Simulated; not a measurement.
# Calculated records

```
! title: Bilayer BN: surface electronic structure
! method: DFT, PBEsol, plane-wave PAW, default files, scalar-relativistic
! program: unnamed code
! settings of one run: cutoff 420 eV, 12×12×1 k-mesh, Fermi-Dirac occupations, smearing width 0.02 eV, photon energies (21.2, 150, 1486.7, 5414.7, 5950) eV, gaussian fwhm 0.3 eV, lorentzian fwhm at zero 0.1 eV, lorentzian slope 0.05 eV per eV, sample temperature 77 K, light unpolarised, analyser angle 54.7 deg from the beam (unpolarised) or the polarisation (linear), emission gaussian fwhm 0.5 eV, emission angle 45 deg from the normal, DOS method Gaussian, spectral half width 0.2 eV, supercell matrix ([1, 0, 0], [0, 1, 0], [0, 0, 1]), primitive lattice ([2.49824, 0.0, 0.0], [-1.24912, 2.163539, 0.0], [0.0, 0.0, 18.31785]) Å, paw
! cost: 3 runs, 5 s in all on 4 threads of Intel Xeon Platinum 8488C (Sapphire Rapids), shared host (the runs of this entry)
! notes: The program’s warnings: xc potential rough in thin density. The affinity uses the Kohn–Sham gap, which is too small, so the true affinity is lower and the true ionisation potential usually higher.
! ionisation potential: 5.91 eV
! electron affinity (Kohn–Sham): 1.53 eV
CELL_PARAMETERS angstrom
2.49824 0.00000 0.00000
-1.24912 2.16354 0.00000
0.00000 0.00000 18.31785
ATOMIC_POSITIONS crystal
N 0.33333 0.66667 0.58950
B 0.66667 0.33333 0.58929
N 0.66667 0.33333 0.41050
B 0.33333 0.66667 0.41071
```

[Logs are printed without paths, hosts, clocks, repeated set-up lines and the standing remarks that a program may print on its own settings, such as how far it seeks lower states.]

[Hosts, paths, dates, database ids (printed as entryN), source tags and the programs' standing remarks are cut or masked in the printed files.]

[Maps of the electrostatic potential energy from the program leave out the sawtooth potential of an applied field or a dipole correction, so their vacuum need not be flat; work functions include it.]
